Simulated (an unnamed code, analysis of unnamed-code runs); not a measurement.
# Charge state +1 of Al_H in AlH3 (R-3c)

Wanted: the geometry of Al_H at charge +1 in AlH3 (R-3c), and the states that it brings. We take a cell of 64 host atoms with 1 H taken out and 1 Al put in.

Program: the unnamed code. Level of theory: plane-wave PAW DFT, r2SCAN; relaxation and single points of a defect supercell at fixed charge in a uniform background. Results are calculated unless marked as measured.

### 1. Set-up

The cell holds 64 atoms: 17 Al and 47 H. Its edges and angles: a = 9.364 Å, b = 9.364 Å, c = 9.364 Å, α = 56.5°, β = 56.5°, γ = 56.5°. It derives from AlH3 (space group R-3c). Nearest the centre at fractional (0.375, 0.561, 0.689): Al28 at 0.00 Å, Al25 at 1.71 Å, Al58 at 1.71 Å, H31 at 2.41 Å, H29 at 2.41 Å, H23 at 2.41 Å, H13 at 2.41 Å, H43 at 2.42 Å. The cell carries charge +1.

Structure file:

```xyz
64
Lattice="4.4328 2.5593 7.8409 -4.4328 2.5593 7.8409 0.0000 -5.1186 7.8409" Properties=species:S:1:pos:R:3 pbc="T T T"
Al    0.0000    0.0000    5.8806
Al    0.0000    0.0000    0.0000
H    -0.8260    1.1286    4.9005
H     1.3904    0.1510    4.9005
H     0.5644    1.2796    6.8608
H    -1.3904   -0.1510    6.8608
H     0.8260   -1.1286    6.8608
H    -0.5644   -1.2796    4.9005
Al    0.0000   -2.5593    9.8011
Al    0.0000   -2.5593    3.9204
H    -0.8260   -1.4307    8.8210
H     1.3904   -2.4083    8.8210
H     0.5644   -1.2796   10.7812
H    -1.3904   -2.7103   10.7812
H     0.8260   -3.6879   10.7812
H    -0.5644   -3.8389    8.8210
Al   -2.2164    1.2796    9.8011
Al   -2.2164    1.2796    3.9204
H    -3.0424    2.4083    8.8210
H    -0.8260    1.4307    8.8210
H    -1.6520    2.5593   10.7812
H    -3.6068    1.1286   10.7812
H    -1.3904    0.1510   10.7812
H    -2.7808    0.0000    8.8210
Al   -2.2164   -1.2796   13.7215
Al   -2.2164   -1.2796    7.8409
H    -3.0424   -0.1510   12.7414
Al   -0.8260   -1.1286   12.7414
H    -1.6520    0.0000   14.7016
H    -3.6068   -1.4307   14.7016
H    -1.3904   -2.4083   14.7016
H    -2.7808   -2.5593   12.7414
Al    2.2164    1.2796    9.8011
Al    2.2164    1.2796    3.9204
H     1.3904    2.4083    8.8210
H     3.6068    1.4307    8.8210
H     2.7808    2.5593   10.7812
H     0.8260    1.1286   10.7812
H     3.0424    0.1510   10.7812
H     1.6520    0.0000    8.8210
Al    2.2164   -1.2796   13.7215
Al    2.2164   -1.2796    7.8409
H     1.3904   -0.1510   12.7414
H     3.6068   -1.1286   12.7414
H     2.7808    0.0000   14.7016
H     0.8260   -1.4307   14.7016
H     3.0424   -2.4083   14.7016
H     1.6520   -2.5593   12.7414
Al    0.0000    2.5593   13.7215
Al    0.0000    2.5593    7.8409
H    -0.8260    3.6879   12.7414
H     1.3904    2.7103   12.7414
H     0.5644    3.8389   14.7016
H    -1.3904    2.4083   14.7016
H     0.8260    1.4307   14.7016
H    -0.5644    1.2796   12.7414
Al    0.0000    0.0000   17.6419
Al    0.0000    0.0000   11.7613
H    -0.8260    1.1286   16.6618
H     1.3904    0.1510   16.6618
H     0.5644    1.2796   18.6220
H    -1.3904   -0.1510   18.6220
H     0.8260   -1.1286   18.6220
H    -0.5644   -1.2796   16.6618
```

Screening for the image-charge correction: ε∞ = (4.62, 4.62, 4.82), ε0 = (11.29, 11.29, 13.67), computed on the host (DFPT, PBEsol, on the r2SCAN cell), and a cell off the functional's own equilibrium shifts the ionic part.

The cell's shortest repeat is 8.9 Å.

The total moment is held at 1 μB.

### 2. Geometry, r2SCAN

Random displacements of about 0.05 Å break the site symmetry at the start, so that the relaxation can reach a distorted minimum if there is one. Forces are taken at the zone centre alone. The cell holds 1 electron fewer than the neutral one, with a uniform background that keeps it neutral on the whole. The electron count is odd, so at least one spin is unpaired; this run locks the moment at 1 μB.

Input file qp1_M1.relax_smeared/input.yaml:

```yaml
crystal:
  lattice:
    - [2.21641367, 1.27964705, 3.92043063]
    - [-2.21641367, 1.27964705, 3.92043063]
    - [0.0, -2.55929405, 3.92043065]
  atoms:
    - { symbol: Al, position: [0.5, 0.5, 0.5] }
    - { symbol: Al, position: [0.0, 0.0, 0.0] }
    - { symbol: H, position: [0.37732822, 0.75, 0.12267178] }
    - { symbol: H, position: [0.75, 0.12267178, 0.37732822] }
    - { symbol: H, position: [0.87732822, 0.62267178, 0.25] }
    - { symbol: H, position: [0.25, 0.87732822, 0.62267178] }
    - { symbol: H, position: [0.62267178, 0.25, 0.87732822] }
    - { symbol: H, position: [0.12267178, 0.37732822, 0.75] }
  supercell: [2, 2, 2]
  defects: [{ substitution: { at: 27, symbol: Al } }]
total_charge: 1
basis:
  ecutwfc: 500
  xc_grid: 2
hamiltonian:
  xc: r2scan
kpoints:
  mp_grid: { grid: [1, 1, 1] }
magnetization:
  spin_polarized: true
  initial_magnetization: 1
  spin_locking: { lock_magnetization: hard }
scf:
  occupations: { method: fermi_dirac, width: 0.01 }
  max_iter: 100
output:
  forces: true
  charged_corrections:
    epsilon: [4.62, 4.62, 4.82]
    static_epsilon: [11.29, 11.29, 13.67]
relax:
  f_tol: 0.01
  max_steps: 80
  random_displacement: { amplitude: 0.05, seed: 1645 }
checkpoint:
  write: "../qp1_M1.relax_smeared.run"
  compress: false
  write_wavefunctions: true
  write_every: 100000
```

The run is started by

```
$ dft run input.yaml --threads 4 --pin off --max-ram 7536MiB --backend cpu --events-out ev --progress --plain --runs-dir out
```

Numbers of over 12 decimals in the logs are rounded to 6 here.

The program printed:

```text
[... repeated set-up lines and file paths are left out, and long positions are rounded to six places ...]
Warning: This run holds its total moment fixed (magnetization.spin_locking.lock_magnetization: hard) and mixes its density by anderson or broyden (scf.mixing.algorithm, typed or taken by auto). [...]
Engine: dft, aarch64-unknown-linux-gnu
Pseudopotentials: kind: paw
Pseudopotential: Al, paw, valence charge 3, recommended cutoff 500 eV (meta_gga), Al.paw
Pseudopotential: H, paw, valence charge 1, recommended cutoff 500 eV (meta_gga), H.paw
Functional definition: r2SCAN
  parameter k0 = 0.174
  parameter k1 = 0.065
  parameter a1 = 4.9479
  exchange = r2scan_x(k0 = k0, k1 = k1, a1 = a1)
  correlation = r2scan_c
Crystal: 64 atoms, lattice volume = 533.723 Å³
Basis set: ecut = 500 eV, 13541 PW (Γ), exchange–correlation on 144×144×144 points (8 copies of the dense FFT grid, shifted against one another)
Bands: 113, of which v1, the nominal top of the filled ones, is band 49 counted from 1 (48 counted from 0)
Symmetry: 1 space group operations
k-points: 1
Non-local potential: Al, projectors of the file, l = 0: 2, l = 1: 2, l = 2: 1
Non-local potential: H, projectors of the file, l = 0: 2, l = 1: 1
PAW form: soft (Blöchl's): semilocal exchange-correlation on the pseudo side does not see the compensation charge
PAW frozen core: Al, regenerated for the run's functional (the file was generated under x = pbe(κ = 0.804, μ = 0.219515), c = pbe(β = 0.066725))
PAW one-centre angular grid: Al, 302 points (default); XC on 160 Gauss nodes
PAW one-centre angular grid: H, 302 points (default); XC on 160 Gauss nodes
Initial density: superposition of atomic densities (chi_scale 0.1, normalization cell, long waves kept (reshape's long-wave potential 0.06 eV rms))
Starting moments: Σ|m| = 1 μB on 64 of 64 sites
Initial wavefunctions: pseudopotential atomic-orbital guess
Functional: x = r2scan, c = r2scan; τ floored in thin density (d = 2e-4 eV/Å³)
SCF iter   1: F=—  HF=-9930.831048 eV  |F-HF|=—  |Δ(HF+E_count)|=         —  Δρ=4.58e-2 (↑4.53e-2 ↓4.58e-2)  dr2=3.35e1  dr2_τ=9.45e-2  dr2_m=5.85e-2  M=1.000 μB ∫|m|=1.021 μB  β_m=1.20  ethr=3.10e-3  ⟨swp⟩=6.0  Hψ=1142  notcnv=0  defer=89
preconditioner: auto → Resta (q_TF=auto, 2.053 Å⁻¹)  ε∞=2.6  [insulator: Δε(μ)=1.317 eV  Ē_g=12.428 eV  σ=0.010 eV  W_gap=1.00  n_scr=70 (ndim 8)  ℏωp=15.8 eV  f_vac=0.000  D(μ)=0.00/eV (n_scr^D=0)  ε∞_Penn≈2.6]
spin=Collinear: Resta preconditioning applied to the charge; magnetization (m = ρ↑ − ρ↓) channel mixes plain (no charge-response kernel on spin).
SCF iter   2: F=—  HF=-9928.576490 eV  |F-HF|=—  |Δ(HF+E_count)|=    2.25e0  Δρ=3.25e-2 (↑3.24e-2 ↓3.25e-2)  dr2=1.75e1  dr2_τ=8.83e-2  dr2_m=4.88e-3  M=1.000 μB ∫|m|=1.182 μB  β_m=1.20  ethr=3.10e-3  ⟨swp⟩=3.0  Hψ=368  notcnv=0  defer=118  κ⁻¹=1.0e0(r=1)
SCF iter   3: F=—  HF=-9926.507263 eV  |F-HF|=—  |Δ(HF+E_count)|=    2.07e0  Δρ=4.55e-3 (↑4.09e-3 ↓4.55e-3)  dr2=1.65e-1  dr2_τ=4.60e-3  dr2_m=2.06e-2  M=1.000 μB ∫|m|=1.397 μB  β_m=1.20  ethr=3.10e-3  ⟨swp⟩=2.5  Hψ=291  notcnv=0  defer=119  κ⁻¹=4.2e-3(r=2)
SCF iter   4: F=—  HF=-9926.680573 eV  |F-HF|=—  |Δ(HF+E_count)|=   1.73e-1  Δρ=2.71e-3 (↑2.69e-3 ↓2.71e-3)  dr2=8.04e-2  dr2_τ=2.10e-3  dr2_m=5.57e-4  M=1.000 μB ∫|m|=1.265 μB  β_m=1.20  ethr=1.70e-4  ⟨swp⟩=3.5  Hψ=221  notcnv=0  defer=119  κ⁻¹=1.6e-3(r=3)
SCF iter   5: F=—  HF=-9926.734659 eV  |F-HF|=—  |Δ(HF+E_count)|=   5.41e-2  Δρ=1.29e-3 (↑1.29e-3 ↓1.27e-3)  dr2=1.54e-2  dr2_τ=4.61e-4  dr2_m=2.87e-4  M=1.000 μB ∫|m|=1.216 μB  β_m=1.20  ethr=8.29e-5  ⟨swp⟩=2.5  Hψ=292  notcnv=0  defer=119  κ⁻¹=3.5e-4(r=4)
SCF iter   6: F=—  HF=-9926.748444 eV  |F-HF|=—  |Δ(HF+E_count)|=   1.38e-2  Δρ=3.19e-4 (↑3.07e-4 ↓3.19e-4)  dr2=1.65e-3  dr2_τ=2.35e-5  dr2_m=2.64e-5  M=1.000 μB ∫|m|=1.228 μB  β_m=1.20  ethr=1.59e-5  ⟨swp⟩=2.5  Hψ=214  notcnv=0  defer=119  κ⁻¹=5.3e-5(r=5)
SCF iter   7: F=—  HF=-9926.749561 eV  |F-HF|=—  |Δ(HF+E_count)|=   1.12e-3  Δρ=1.08e-4 (↑1.08e-4 ↓1.06e-4)  dr2=2.81e-4  dr2_τ=1.66e-6  dr2_m=5.61e-6  M=1.000 μB ∫|m|=1.230 μB  β_m=1.20  ethr=1.70e-6  ⟨swp⟩=2.0  Hψ=275  notcnv=0  defer=119  κ⁻¹=1.3e-5(r=6)
SCF iter   8: F=—  HF=-9926.749677 eV  |F-HF|=—  |Δ(HF+E_count)|=   1.16e-4  Δρ=5.62e-5 (↑5.57e-5 ↓5.62e-5)  dr2=4.90e-5  dr2_τ=5.31e-7  dr2_m=1.45e-6  M=1.000 μB ∫|m|=1.229 μB  β_m=1.20  ethr=2.89e-7  ⟨swp⟩=2.0  Hψ=202  notcnv=0  defer=119  κ⁻¹=1.3e-6(r=7)
SCF iter   9: F=—  HF=-9926.749713 eV  |F-HF|=—  |Δ(HF+E_count)|=   3.63e-5  Δρ=2.85e-5 (↑2.85e-5 ↓2.85e-5)  dr2=1.08e-5  dr2_τ=1.53e-7  dr2_m=3.02e-7  M=1.000 μB ∫|m|=1.228 μB  β_m=1.20  ethr=5.05e-8  ⟨swp⟩=2.0  Hψ=204  notcnv=0  defer=119  κ⁻¹=2.7e-7(r=8)
SCF iter  10: F=—  HF=-9926.749721 eV  |F-HF|=—  |Δ(HF+E_count)|=   8.54e-6  Δρ=1.19e-5 (↑1.15e-5 ↓1.19e-5)  dr2=1.73e-6  dr2_τ=2.86e-8  dr2_m=5.96e-8  M=1.000 μB ∫|m|=1.228 μB  β_m=1.20  ethr=2.58e-9  ⟨swp⟩=4.0  Hψ=525  notcnv=0  κ⁻¹=8.0e-8(r=8)
SCF iter  11: F=—  HF=-9926.749723 eV  |F-HF|=—  |Δ(HF+E_count)|=   1.38e-6  Δρ=4.46e-6 (↑4.46e-6 ↓3.89e-6)  dr2=2.50e-7  dr2_τ=3.22e-9  dr2_m=1.15e-8  M=1.000 μB ∫|m|=1.228 μB  β_m=1.20  ethr=1.78e-9  ⟨swp⟩=4.0  Hψ=476  notcnv=0  κ⁻¹=4.1e-6(r=8)
SCF iter  12: F=-9926.749723 eV  HF=-9926.749723 eV  |F-HF|=2.41e-8  |Δ(HF+E_count)|=   2.08e-7  Δρ=1.61e-6 (↑1.57e-6 ↓1.61e-6)  dr2=4.31e-8  dr2_τ=3.84e-10  dr2_m=1.76e-9  M=1.000 μB ∫|m|=1.228 μB  ethr=2.58e-10  ⟨swp⟩=3.0  Hψ=428  notcnv=0
SCF 1 converged in 12 iterations: F = -9926.749723 eV  dr2 = 4.31e-8
  greatest PAW one-centre occupation: 0.749 electrons in one spin orbital (limit 2), on the Al atom at site 27 (counted from 0), in its partial waves of l = 0
relax step   1: F+E_penalty+E_count = -9926.74972302 eV  Δ(F+E_penalty+E_count) = +0.000e0 eV  max|allowed force component| = 1.753e1 eV/Å  Δτ_max = 0.0000 Å  (12 SCF iters, dr2 threshold 2.50e-6 eV, accepted)
[... the SCF cycles and remarks between the steps are left out from here to the last step ...]
relax step   2: F+E_penalty+E_count = -9934.19148655 eV  Δ(F+E_penalty+E_count) = -7.442e0 eV  max|allowed force component| = 7.539e0 eV/Å  Δτ_max = 0.1957 Å  (6 SCF iters, dr2 threshold 1.00e-4 eV, accepted)
relax step   3: F+E_penalty+E_count = -9937.47623038 eV  Δ(F+E_penalty+E_count) = -3.285e0 eV  max|allowed force component| = 3.764e0 eV/Å  Δτ_max = 0.1948 Å  (8 SCF iters, dr2 threshold 1.00e-4 eV, accepted)
relax step   4: F+E_penalty+E_count = -9938.73897906 eV  Δ(F+E_penalty+E_count) = -1.263e0 eV  max|allowed force component| = 2.716e0 eV/Å  Δτ_max = 0.1948 Å  (7 SCF iters, dr2 threshold 1.00e-4 eV, accepted)
[...]
SCF iter   2: F=—  HF=-9941.118015 eV  |F-HF|=—  |Δ(HF+E_count)|=   7.64e-5  Δρ=1.48e-4 (↑1.47e-4 ↓1.48e-4)  dr2=3.46e-4  dr2_τ=8.28e-7  dr2_m=3.61e-8  M=1.000 μB ∫|m|=1.238 μB  β_m=1.20  ethr=7.22e-7  ⟨swp⟩=1.0  Hψ=260  notcnv=0  defer=116  κ⁻¹=1.0e0(r=1)
SCF iter   3: F=—  HF=-9941.117967 eV  |F-HF|=—  |Δ(HF+E_count)|=   4.87e-5  Δρ=2.73e-5 (↑2.73e-5 ↓2.61e-5)  dr2=1.44e-5  dr2_τ=3.46e-8  dr2_m=3.94e-8  M=1.000 μB ∫|m|=1.238 μB  β_m=1.20  ethr=3.57e-7  ⟨swp⟩=2.5  Hψ=206  notcnv=0  defer=116  κ⁻¹=2.0e-2(r=2)
SCF iter   4: F=—  HF=-9941.118075 eV  |F-HF|=—  |Δ(HF+E_count)|=   1.09e-4  Δρ=1.02e-5 (↑1.02e-5 ↓1.02e-5)  dr2=3.27e-6  dr2_τ=3.04e-9  dr2_m=3.10e-9  M=1.000 μB ∫|m|=1.238 μB  β_m=1.20  ethr=1.48e-8  ⟨swp⟩=1.0  Hψ=110  notcnv=0  defer=116  κ⁻¹=5.2e-3(r=3)
SCF iter   5: F=—  HF=-9941.118075 eV  |F-HF|=—  |Δ(HF+E_count)|=   1.61e-7  Δρ=3.64e-6 (↑3.64e-6 ↓3.34e-6)  dr2=2.17e-7  dr2_τ=1.40e-9  dr2_m=2.52e-9  M=1.000 μB ∫|m|=1.238 μB  β_m=1.20  ethr=3.37e-9  ⟨swp⟩=2.0  Hψ=167  notcnv=0  defer=116  κ⁻¹=2.1e-4(r=4)
SCF iter   6: F=—  HF=-9941.118075 eV  |F-HF|=—  |Δ(HF+E_count)|=   6.65e-8  Δρ=1.86e-6 (↑1.74e-6 ↓1.86e-6)  dr2=6.37e-8  dr2_τ=3.39e-10  dr2_m=6.96e-10  M=1.000 μB ∫|m|=1.238 μB  β_m=1.20  ethr=1.03e-10  ⟨swp⟩=3.5  Hψ=461  notcnv=0  κ⁻¹=9.7e-5(r=5)
SCF iter   7: F=—  HF=-9941.118075 eV  |F-HF|=—  |Δ(HF+E_count)|=   4.07e-8  Δρ=6.12e-7 (↑6.12e-7 ↓5.76e-7)  dr2=5.29e-9  dr2_τ=4.50e-11  dr2_m=2.79e-10  M=1.000 μB ∫|m|=1.238 μB  β_m=1.20  ethr=6.57e-11  ⟨swp⟩=3.0  Hψ=428  notcnv=0  κ⁻¹=1.5e-5(r=6)
SCF iter   8: F=-9941.118075 eV  HF=-9941.118075 eV  |F-HF|=1.04e-9  |Δ(HF+E_count)|=   6.75e-9  Δρ=3.41e-7 (↑3.25e-7 ↓3.41e-7)  dr2=1.61e-9  dr2_τ=1.27e-11  dr2_m=1.07e-11  M=1.000 μB ∫|m|=1.238 μB  ethr=5.46e-12  ⟨swp⟩=2.0  Hψ=331  notcnv=0
SCF 14 converged in 8 iterations: F = -9941.118075 eV  dr2 = 1.61e-9
relax step  14: F+E_penalty+E_count = -9941.11807532 eV  Δ(F+E_penalty+E_count) = -4.552e-4 eV  max|allowed force component| = 6.517e-3 eV/Å  Δτ_max = 0.0075 Å  (8 SCF iters, accepted)
NSCF: frozen V_eff on 1 k-points
the band table was solved once a step of the walk had ended and its energy, with any forces and stress, was formed, with the checks that follow a solve (1402 applications of the Hamiltonian). They found nothing against the state; [...]
iter 1 solved again at ethr=1.65e-12 eV; its pass at ethr=3.10e-3 eV (dr2=1.60e-9 eV) is discarded
SCF iter   1: F=—  HF=-9941.118075 eV  |F-HF|=—  |Δ(HF+E_count)|=         —  Δρ=3.41e-7 (↑3.24e-7 ↓3.41e-7)  dr2=1.60e-9  dr2_τ=1.26e-11  dr2_m=1.10e-11  M=1.000 μB ∫|m|=1.238 μB  β_m=1.20  ethr=1.65e-12  ⟨swp⟩=1.0  Hψ=628  notcnv=0
SCF iter   2: F=-9941.118075 eV  HF=-9941.118075 eV  |F-HF|=7.00e-10  |Δ(HF+E_count)|=  5.55e-10  Δρ=2.43e-7 (↑2.42e-7 ↓2.43e-7)  dr2=8.27e-10  dr2_τ=6.27e-12  dr2_m=5.91e-13  M=1.000 μB ∫|m|=1.238 μB  ethr=1.65e-12  ⟨swp⟩=2.0  Hψ=331  notcnv=0
SCF 15 converged in 2 iterations: F = -9941.118075 eV  dr2 = 8.27e-10
NSCF: frozen V_eff on 1 k-points
the band table was solved once a step of the walk had ended and its energy, with any forces and stress, was formed, with the checks that follow a solve (918 applications of the Hamiltonian). They found nothing against the state; [...]
SCF converged after 2 iterations
Stability not checked: this state was not tested for a lower state beside it, because the mixer in use, unlike msr1, does not test its closes by its own steps (another_mixer; see scf.mixing.algorithm and scf.lower_state_search)
Magnetization: 1.0000 μB (49.0000 up, 48.0000 down)
Absolute magnetization: 1.2383 μB (∫|ρ↑−ρ↓|, with the PAW one-centre terms)
Spin contamination: 0.0024 ħ² per cell (⟨S²⟩ above its minimum at these occupations)
Per-site moments (μB) at R_I (Å): [(0.013094, 0.693380), (0.010625, 0.702061), (0.00119306, 0.726598), [... 61 left out ...]
Free energy (F): -9941.118075 eV
Harris-Foulkes:  -9941.118075 eV  (|F-HF|=7.00e-10)
Internal energy: -9941.118075 eV  (E = F + TS)
E sigma→0 (E₀):  -9941.118075 eV
Fermi energy:    4.077230 (↑ 4.496629, ↓ 3.265132) eV
--- Per-component energies (eV) ---
  E_band       = -195.750869
  E_kinetic    = 1079.336826
  E_local      = -705.805834  (includes V_loc(G=0)·N_el)
  E_nonlocal   = 226.539336
  E_hartree    = 190.907393
  E_xc         = -1060.957005
  E_vxc        = -1133.166361  (∫ρ·V_xc dr)
  E_paw        = -8067.825993  (= ΣΔE_a)
  E_vpaw       = -90.997369  (= ΣTr[D̂ρ^β])
  E_aug_tail   = -0.022633  (compensation charges beyond the density's cutoff)
  E_vtau       = 46.550389  (kinetic-family band-sum trace: ∫τ·v_τ [+ j·A + Jᵃ·Aᵃ] dr)
  E_ewald      = -1602.268328
  E_core_change = -1.021837  (= ΣΔE_core)
  E_smearing   = -0.000000  (= −TS)
  E_closure    = 0.000000  (closes the sum)
  E_deformation_potential = 10.661375  (in the stress; not in F)
  Σ components = -9941.118075   (vs F -9941.118075, Δ=0.00e0)
--- Forces (eV/Å), atoms counted from 1 ---
  atom   1  Al     0.00002110     0.00269542    -0.00043654
  atom   2  Al     0.00056954    -0.00079984    -0.00027490
  [... 10 atoms left out ...]
  atom  13  H      0.00227625     0.00303052    -0.00032983
  [... 9 atoms left out ...]
  atom  23  H      0.00011035    -0.00039451    -0.00039847
  [... 1 atom left out ...]
  atom  25  Al     0.00340081    -0.00405921    -0.00124863
  [... 1 atom left out ...]
  atom  27  H     -0.00068384    -0.00007255    -0.00019922
  atom  28  Al    -0.00029731     0.00292785     0.00133517
  atom  29  H     -0.00044009     0.00013289     0.00044798
  [... 1 atom left out ...]
  atom  31  H      0.00030696     0.00001830     0.00083062
  atom  32  H      0.00153886    -0.00026366    -0.00129657
  [... 10 atoms left out ...]
  atom  43  H     -0.00005810    -0.00141088     0.00104316
  [... 14 atoms left out ...]
  atom  58  Al    -0.00062699    -0.00651423    -0.00021337
  [... 6 atoms left out ...]
  max |Σ_I F_I| component: 2.48e-4 eV/Å
--- Charged-cell corrections in eV (Makov–Payne, q = +1.000 e, ε = [11.290, 11.290, 13.670]) ---
  F (periodic)     = -9941.118075  (uncorrected; the corrections below are reported, never added to it)
  E_corr1          = +0.213037  (monopole, q²α_M/2ε̄L, of the cell on which ε is isotropic)
  F Makov-Payne    = -9940.905038  (F + E_corr1; no measured alignment; for a localised charge, not one spread in a band: unchecked)
  no potential alignment in this run, which stands beside a crystal: run the host's input off dft write-host-input, and read the two finished runs by dft place-levels (neither reads a slab, a wire or a sheet, whose cell leaves a vacuum)
--- Band table (eV) ---
  k-point 0 ↑: bands = ["-8.0665", "-6.4772", "-5.7503", "-5.6324", [... 105 left out ...] "13.3919", "13.4085", "13.5410", "13.6318"]
  k-point 0 ↓: bands = ["-7.9773", "-6.3934", "-5.6720", "-5.5344", [... 105 left out ...] "13.4287", "13.4579", "13.5944", "13.6637"]
--- Relaxed structure (14 steps of the walk, 14 accepted, 0 SCFs on fresh bases) ---
  F+E_penalty+E_count = -9941.11807532 eV   max|allowed force component| = 6.517e-3 eV/Å
  atoms:
    - { symbol: Al, position: [0.254707, 0.246634, 0.260401] }
    - { symbol: Al, position: [0.001092, -0.004549, -0.001873] }
    [... 10 atoms left out ...]
    - { symbol: H, position: [0.432031, 0.311678, 0.634370] }
    [... 9 atoms left out ...]
    - { symbol: H, position: [0.306018, 0.630727, 0.443461] }
    [... 1 atom left out ...]
    - { symbol: Al, position: [0.258323, 0.739804, 0.748196] }
    [... 1 atom left out ...]
    - { symbol: H, position: [0.194135, 0.869895, 0.558728] }
    - { symbol: Al, position: [0.344176, 0.377303, 0.826325] }
    - { symbol: H, position: [0.451042, 0.798693, 0.617642] }
    [... 1 atom left out ...]
    - { symbol: H, position: [0.306080, 0.626344, 0.946901] }
    - { symbol: H, position: [0.055593, 0.687440, 0.881962] }
    [... 10 atoms left out ...]
    - { symbol: H, position: [0.690598, 0.382551, 0.555303] }
    [... 14 atoms left out ...]
    - { symbol: Al, position: [0.505798, 0.523239, 0.481165] }
    [... 6 atoms left out ...]
```

Run time: 2 min. Hardware: 4 threads of Arm Neoverse V2, shared host; peak memory 1.1 GiB; 7.7 min of CPU time.

Relaxation path:

| step | energy less that of the first step (eV) | largest force component (eV/Å) |
| --- | --- | --- |
| 1 | 0.0000 | 17.5315 |
| 2 | -7.4418 | 7.5393 |
| 3 | -10.7265 | 3.7639 |
| 4 | -11.9893 | 2.7156 |
| 5 | -12.8283 | 2.0149 |
| 6 | -13.4098 | 1.5816 |
| 7 | -13.8722 | 0.5349 |
| 8 | -14.1435 | 0.3885 |
| 9 | -14.3118 | 0.2017 |
| 10 | -14.3441 | 0.2341 |
| 11 | -14.3600 | 0.1056 |
| 12 | -14.3649 | 0.0904 |
| 13 | -14.3679 | 0.0258 |
| 14 | -14.3684 | 0.0065 |

The atoms that moved most (Å, from the sites as typed, ahead of the random displacement, the mean shift of all atoms taken out):

```csv
atom,dx,dy,dz,length
Al28,0.684,-1.254,-0.603,1.550
Al9,0.029,0.035,-0.288,0.292
Al18,-0.213,-0.088,-0.018,0.231
H15,-0.107,0.114,0.137,0.208
Al58,-0.073,0.172,0.083,0.204
H56,-0.169,0.084,0.069,0.201
H12,0.108,-0.095,-0.064,0.157
H63,-0.139,-0.067,-0.033,0.157
```

The largest force component ends at 0.0065 eV/Å, within the tolerance of 0.01 eV/Å. The energy fell by 14.37 eV, counted from the randomly displaced start.

Neighbours of Al28 at the end:

| atom | distance (Å) |
| --- | --- |
| H3 | 1.761 |
| H48 | 1.772 |
| H14 | 1.793 |
| H13 | 1.821 |
| H15 | 1.911 |
| Al58 | 2.572 |
| Al9 | 2.635 |
| H32 | 2.732 |
| Al25 | 2.757 |
| Al18 | 2.788 |

(Continued in part 2 of 3.)

[Logs are printed without paths, hosts, clocks, repeated set-up lines and the standing remarks that a program may print on its own settings, such as how far it seeks lower states.]

[Hosts, paths, dates, database ids (printed as entryN), source tags and the programs' standing remarks are cut or masked in the printed files.]

[A defect's name tells the site on which it was built; relaxed atoms can leave that site.]

[For some hosts the program warned that the k-mesh of the response run may be too coarse for force constants and the static dielectric constant; such warnings are not shown here.]
